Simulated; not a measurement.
# Angle-resolved view of the (211) face of bcc Ba (8-atom slab), part 2 of 2

How far below the vacuum do the levels of the (211) face of bcc Ba (8-atom slab) lie, and where along the normal do they sit? Spin–orbit coupling is left out of the bands unless a step names it.

DFT, PBE, plane-wave PAW, default files, scalar-relativistic.

So far. Step 2 (The crystal that the slab is cut from): At the Fermi level the DOS is 1.20 states/eV a cell.

### Step 4. Layer-resolved bands, DOS and potential (continued)

Maxima picked by a test of local sharpness, so broad peaks and shoulders can be missing; peaks within 0.45 eV of a curve's cut are left out. Valence peaks, by row:

```
photon energy (eV)  binding energy (eV)  height (% of the maximum within 13 eV)  main shell  its share (%)
              21.2                  0.2                                     100      Ba 5d*           99.2
                60                 29.3                                     103       Ba 5s          99.32
                60                14.55                                   697.5       Ba 5p          99.92
                60                 0.25                                     100      Ba 5d*          83.79
              1487                 28.9                                     240       Ba 5s          99.61
              1487                14.05                                   925.5       Ba 5p           99.9
              1487                 0.25                                   72.75      Ba 5d*          76.69
              5950                 28.9                                   335.6       Ba 5s           99.7
              5950                14.05                                   925.3       Ba 5p          99.86
              5950                  0.3                                   41.59       Ba 6s          56.16
```

The planar mean, electrostatic potential oscillates, so the rows of the table below give means over windows of 1.97 Å about each position, cut where the curve ends. Its maxima inside the range that stand out by 2 % of the span (Å: eV): 9.1: -2.37, 11.1: -1.60, 13.1: -1.77, 15.2: -1.68, 17.3: -1.77, 19.2: -1.60, 21.2: -2.37. Its minima: 8.1: -4.30, 10.0: -3.93, 12.1: -3.94, 14.2: -3.96, 16.1: -3.96, 18.3: -3.94, 20.4: -3.93, 22.2: -4.30.

From the Fermi level. The planar mean, electrostatic potential by z; means over each step:

| z (Å) | planar mean, electrostatic potential (eV) |
| --- | --- |
| 0.98 | 2.35 |
| 2.96 | 2.35 |
| 4.93 | 2.25 |
| 6.90 | -0.0821 |
| 8.87 | -3.39 |
| 10.84 | -2.84 |
| 12.80 | -2.93 |
| 14.78 | -2.92 |
| 16.75 | -2.95 |
| 18.71 | -2.88 |
| 20.69 | -3.21 |
| 22.66 | -2.33 |
| 24.62 | 1.99 |
| 26.60 | 2.34 |
| 28.57 | 2.35 |

Window up to 2.3 eV. Shell moments, by row:

```csv
element,shell,occupied states an atom,centre of occupied part (eV),rms width of occupied part (eV),centre up to the window's top (eV),rms width up to the window's top (eV)
Ba,5s,1.977,-29,0.2946,-29,0.2946
Ba,6s,1.432,-1.688,4.079,-1.308,3.883
Ba,5p,5.963,-14.18,0.3187,-14.18,0.3187
Ba,5d*,0.5956,-0.3666,0.3014,0.9781,0.7725
```

Recipe: projected DOS times atomic cross section and asymmetry factor (unpolarised light, 60° from the beam), occupied states only, Fermi edge at 77 K, a Lorentzian width of 0.2 eV growing by 0.03 eV per eV of binding energy, and a resolution of 0.15 eV. Each atom is damped by exp[−depth/(λ cos θ)], θ = 60° from the normal, λ from the universal curve. Curves are cut 10 eV under the photon energy, above any shell that the free atom's threshold puts out of reach, or at the lower edge of the window: 11.2 eV at 21.2 eV, 30 eV at 60 eV, 30 eV at 1486.7 eV and 30 eV at 5950 eV. A star in tables and legends marks shells that hold the states left over by the projection (6.0 % of the filled ones), a stand-in for orbitals that the files don't project on. Matrix elements of the solid and inelastic losses aren't modelled, nor non-dipole terms, which matter above 3 keV.

Share of each shell in the spectrum's area (%), by photon energy:

| shell | 21.2 eV | 60 eV | 1486.7 eV | 5950 eV |
| --- | --- | --- | --- | --- |
| Ba 5s | 0.0 | 12.6 | 21.8 | 28.5 |
| Ba 6s | 1.9 | 2.2 | 1.7 | 2.2 |
| Ba 5p | 0.0 | 80.1 | 74.0 | 68.5 |
| Ba 5d* | 98.0 | 5.0 | 2.5 | 0.8 |

Cross sections used, in Mb an electron:

| shell | 21.2 eV | 60 eV | 1486.7 eV | 5950 eV |
| --- | --- | --- | --- | --- |
| Ba 5s | - | 0.072 | 0.0014 | 1.1e-4 |
| Ba 6s | 0.019 | 0.014 | 1.3e-4 | 9.7e-6 |
| Ba 5p | - | 0.13 | 0.0014 | 7.3e-5 |
| Ba 5d* | 2.4 | 0.075 | 4.6e-4 | 8.2e-6 |

Regions along c: top from 19.2 to 26.2 Å, middle from 12.2 to 18.1 Å.

States with weight above 0.08 nearest the zero at (½,0) of the zone, within the window kept, -2.6 to 2.6 eV (levels that the program groups as degenerate share a row):

| E (eV) | weight, total | weight, top | weight, middle |
| --- | --- | --- | --- |
| -0.29 | 1.00 | 0.18 | 0.51 |
| -0.24 | 1.00 | 0.31 | 0.18 |
| -0.22 | 1.00 | 0.22 | 0.36 |
| -0.10 | 1.00 | 0.42 | 0.12 |
| -0.08 | 1.00 | 0.41 | 0.14 |
| 0.16 | 1.00 | 0.27 | 0.43 |
| 0.28 | 1.00 | 0.47 | 0.02 |
| 0.28 | 1.00 | 0.43 | 0.08 |
| 0.35 | 1.00 | 0.34 | 0.18 |
| 0.42 | 1.00 | 0.34 | 0.24 |

States with weight above 0.08 nearest the zero at Γ of the zone, within the window kept, -2.6 to 2.6 eV (levels that the program groups as degenerate share a row):

```csv
E (eV),"weight, total","weight, top","weight, middle"
-0.53,1.00,0.35,0.16
-0.29,1.00,0.28,0.25
-0.16,1.00,0.30,0.37
0.31,1.00,0.34,0.27
0.45,1.00,0.24,0.40
0.48,1.00,0.29,0.26
0.54,1.00,0.23,0.33
0.56,1.00,0.18,0.52
0.63,1.00,0.30,0.19
0.68,1.00,0.21,0.46
```

States with weight above 0.08 nearest the zero at (0,½) of the zone, within the window kept, -2.6 to 2.6 eV (levels that the program groups as degenerate share a row):

```
E (eV)  weight, total  weight, top  weight, middle
 -0.77           2.00         0.31            1.06
 -0.48           2.00         0.70            0.28
 -0.18           2.00         0.46            0.82
 -0.17           2.00         0.60            0.64
  0.14           2.00         0.39            0.90
  0.24           2.00         0.56            0.64
  0.65           2.00         0.56            0.69
  0.75           2.00         0.28            1.11
  0.98           2.00         0.53            0.62
  1.07           2.00         0.60            0.62
```

States with weight above 0.08 nearest the zero at (½,½) of the zone, within the window kept, -2.6 to 2.6 eV (levels that the program groups as degenerate share a row):

| E (eV) | weight, total | weight, top | weight, middle |
| --- | --- | --- | --- |
| -1.07 | 2.00 | 0.62 | 0.63 |
| -0.90 | 2.00 | 0.30 | 1.01 |
| 0.19 | 2.00 | 0.94 | 0.04 |
| 0.70 | 2.00 | 0.42 | 0.85 |
| 0.78 | 2.00 | 0.71 | 0.43 |
| 0.86 | 2.00 | 0.53 | 0.60 |
| 0.93 | 2.00 | 0.49 | 0.77 |
| 0.99 | 2.00 | 0.33 | 0.92 |
| 1.08 | 2.00 | 0.63 | 0.50 |
| 1.16 | 2.00 | 0.36 | 1.07 |

The largest force component on a free atom is 0.010 eV/Å, so the atoms are at rest for these settings too. At the Fermi level the DOS is 11.93 states/eV a cell.

### Step 5. A slab without images along the normal

Cutting the Coulomb interaction along the normal removes the images by another route.

The input, input.yaml:

```yaml
crystal:
  lattice:
    - [8.313120037, 0.0, 0.0]
    - [-10.5803345926, 3.7023458657, 0.0]
    - [0.0, 0.0, 30.3258407607]
  atoms:
    - { symbol: Ba, position: [0.1269207663, 0.1269207663, 0.7326960249] }
    - { symbol: Ba, position: [0.6933194955, 0.1933194955, 0.6683091218] }
    - { symbol: Ba, position: [0.4212812492, 0.4212812492, 0.6007798633] }
    - { symbol: Ba, position: [0.0833333332, 0.5833333332, 0.533742654] }
    - { symbol: Ba, position: [0.7500000002, 0.7500000002, 0.466257346] }
    - { symbol: Ba, position: [0.4120520842, 0.9120520842, 0.3992201367] }
    - { symbol: Ba, position: [0.1400138378, 0.1400138378, 0.3316908782] }
    - { symbol: Ba, position: [0.7064125671, 0.2064125671, 0.2673039751] }
  periodic: [true, true, false]
kpoints:
  mp_grid: { grid: [14, 14, 1] }
scf:
  occupations: { method: fermi_dirac, width: 0.05 }
  n_extra_bands: 28
hamiltonian:
  xc: pbe
  pseudopotentials: { kind: paw }
output:
  forces: true
  write_potential: true
  volumetric_format: []
  dos:
    projected: true
    de: 0.05
    e_range: [-30, 12]
    method: { smearing: { sigma: 0.15, scheme: gaussian } }
```

Started as:

```
> dft run input.yaml --threads 4 --pin off --max-ram 12288MiB --backend cpu --events-out ev --progress --plain --runs-dir out
```

Wall time 3 min (4 threads of Arm Neoverse V1, shared host); peak memory 6.1 GiB.

Numbers from this step:

```
Fermi energy                                   : -2.354 eV
share of occupied states in no projected shell : 0.0597 of the occupied states in the window
```

The planar mean, electrostatic potential oscillates, so the rows of the table below give means over windows of 2.02 Å about each position, cut where the curve ends. Its maxima inside the range that stand out by 2 % of the span (Å: eV): 9.1: -2.36, 11.1: -1.61, 13.2: -1.74, 15.2: -1.68, 17.2: -1.74, 19.2: -1.60, 21.2: -2.37. Its minima: 8.2: -4.28, 10.0: -3.94, 12.1: -3.94, 14.2: -3.96, 16.2: -3.96, 18.2: -3.94, 20.4: -3.93, 22.1: -4.29.

From the Fermi level. Planar mean, electrostatic potential against z; means over each step:

z (Å), planar mean, electrostatic potential (eV) and a bar from the least value:
```
     1.01       2.35 ##############################
     3.03       2.35 ##############################
     5.05       2.23 #############################
     7.07      -0.63 ##############
     9.09      -3.38 
    11.11      -2.85 ###
    13.13      -2.95 ##
    15.15      -2.92 ##
    17.17      -2.95 ##
    19.19      -2.86 ###
    21.21      -3.38 
    23.23      -0.71 ##############
    25.25       2.22 #############################
    27.27       2.35 ##############################
    29.29       2.35 ##############################
    31.31       2.35 ##############################
    33.33       2.35 ##############################
    35.35       2.35 ##############################
    37.37       2.35 ##############################
    39.39       2.35 ##############################
    41.41       2.35 ##############################
    43.43       2.35 ##############################
    45.45       2.35 ##############################
    47.47       2.35 ##############################
    49.49       2.35 ##############################
    51.51       2.35 ##############################
```

Side by side:

```csv
quantity,this run,base run,difference
"work function, upper face (eV)",2.354,2.3545,-5.0e-4
"work function, lower face (eV)",2.354,2.3545,-5.0e-4
DOS at the Fermi level (states/eV/cell),11.927,11.927,1.0e-4
```

The work function move by 0.00 eV at most against the base run, so this change doesn't matter for them.

### Step 6. Other settings

This step: DFT, PBE, plane-wave PAW, default files, scalar-relativistic; changed: basis.ecutwfc = "18.4 Ry", magnetization = {"spin_polarized": true}.

Other settings are tried.

input.yaml, the sections that differ from step 5:

```yaml
crystal:
  lattice:
    - [8.313120037, 0.0, 0.0]
    - [-10.5803345926, 3.7023458657, 0.0]
    - [0.0, 0.0, 30.3258407607]
  atoms:
    - { symbol: Ba, position: [0.1269207663, 0.1269207663, 0.7326960249], spin: 1.0 }
    - { symbol: Ba, position: [0.6933194955, 0.1933194955, 0.6683091218], spin: 1.0 }
    - { symbol: Ba, position: [0.4212812492, 0.4212812492, 0.6007798633], spin: 2.0 }
    - { symbol: Ba, position: [0.0833333332, 0.5833333332, 0.533742654], spin: 2.0 }
    - { symbol: Ba, position: [0.7500000002, 0.7500000002, 0.466257346], spin: 2.0 }
    - { symbol: Ba, position: [0.4120520842, 0.9120520842, 0.3992201367], spin: 3.0 }
    - { symbol: Ba, position: [0.1400138378, 0.1400138378, 0.3316908782], spin: 2.0 }
    - { symbol: Ba, position: [0.7064125671, 0.2064125671, 0.2673039751], spin: 1.0 }
basis:
  ecutwfc: "18.4 Ry"
magnetization:
  spin_polarized: true
# kpoints, scf, hamiltonian, output: as in step 5
```

The job ended after 6.6 min (4 threads; peak memory 2.7 GiB; 26 min of CPU time).

Residual by cycle:

cycle, log10 residual and a bar from the least value:
```
        1        1.4 ##############################
        3        0.7 ############################
        5       -2.1 ######################
        7       -1.3 #######################
        9       -2.6 ####################
       11       -4.3 ################
       14       -6.6 ###########
       16       -6.6 ###########
       18       -7.2 #########
       20       -8.8 #####
       22       -9.8 ###
       24      -10.9
```

The run finished with changed settings (basis.ecutwfc = "18.4 Ry" and magnetization = {"spin_polarized": true}); it serves as a test.

Side by side:

| quantity | this run | sound run | difference |
| --- | --- | --- | --- |
| free energy (eV) | -47594.22 | -47594.93 | 0.705 |
| energy at zero smearing (eV) | -47594.18 | -47594.88 | 0.704 |
| smearing term TS (eV) | 0.095297 | 0.095523 | -2.3e-4 |
| Fermi energy (eV) | 2.1567 | 2.1539 | 0.00281 |
| gap by band count (eV) | -0.23067 | -0.23026 | -4.1e-4 |
| magnetization (μB) | -7.772e-5 | 0 | -7.8e-5 |
| absolute magnetization (μB) | 3.660e-4 | 0 | 3.7e-4 |
| symmetry operations | 2 | 4 | -2 |
| DOS at the Fermi level (states/eV/cell) | 11.899 | 11.927 | -0.0279 |
| work function, upper face (eV) | 2.3542 | 2.3545 | -3.0e-4 |

### Step 7. Summary of results

```json
{
  "work function": "2.35 eV",
  "states held at the top": "0.19 eV at (½,½) (47 % on each face); 0.28 eV at (½,0) (47 % on each face); 2.21 eV at (½,0) (43 % on each face); 2.40 eV at Γ (47 % on each face)"
}
```

The Fermi level of the (211) face of bcc Ba (8-atom slab) lies 2.35 eV below the vacuum. 4 levels of weight over 0.3 between −3.0 and 2.6 eV at the labelled points keep to the outer layers (over 36 % in the top region, under 6 % in the middle), as surface states do (in so thin a slab a quantum-well level with a node in the middle can look the same); of these the nearest to the zero is at 0.19 eV ((½,½)), an empty state that only inverse or two-photon photoemission would see. At 21.2 eV the valence spectrum has its highest listed peak within 10.8 eV at 0.2 eV (Ba 5d*). At 1486.7 eV the valence spectrum has its highest listed peak within 13 eV at 0.2 eV (Ba 5d*), and the deeper Ba 5p line at 14.1 eV is higher still (without the spin–orbit splitting that a measurement shows). The shell named is the one with most of the intensity, cross sections included, not always the one with most states there. With Coulomb interaction cut along the normal, the work function stays within 0.02 eV. Small or evenly spaced maxima in the DOS and spectra can be ripples of the k-mesh or the slab's few quantum-well levels. Spin–orbit coupling is left out, which matters for the heavy atoms here.

[Logs are printed without paths, hosts, clocks, repeated set-up lines and the standing remarks that a program may print on its own settings, such as how far it seeks lower states.]

[Hosts, paths, dates, database ids (printed as entryN), source tags and the programs' standing remarks are cut or masked in the printed files.]

[Maps of the electrostatic potential energy from the program leave out the sawtooth potential of an applied field or a dipole correction, so their vacuum need not be flat; work functions include it.]
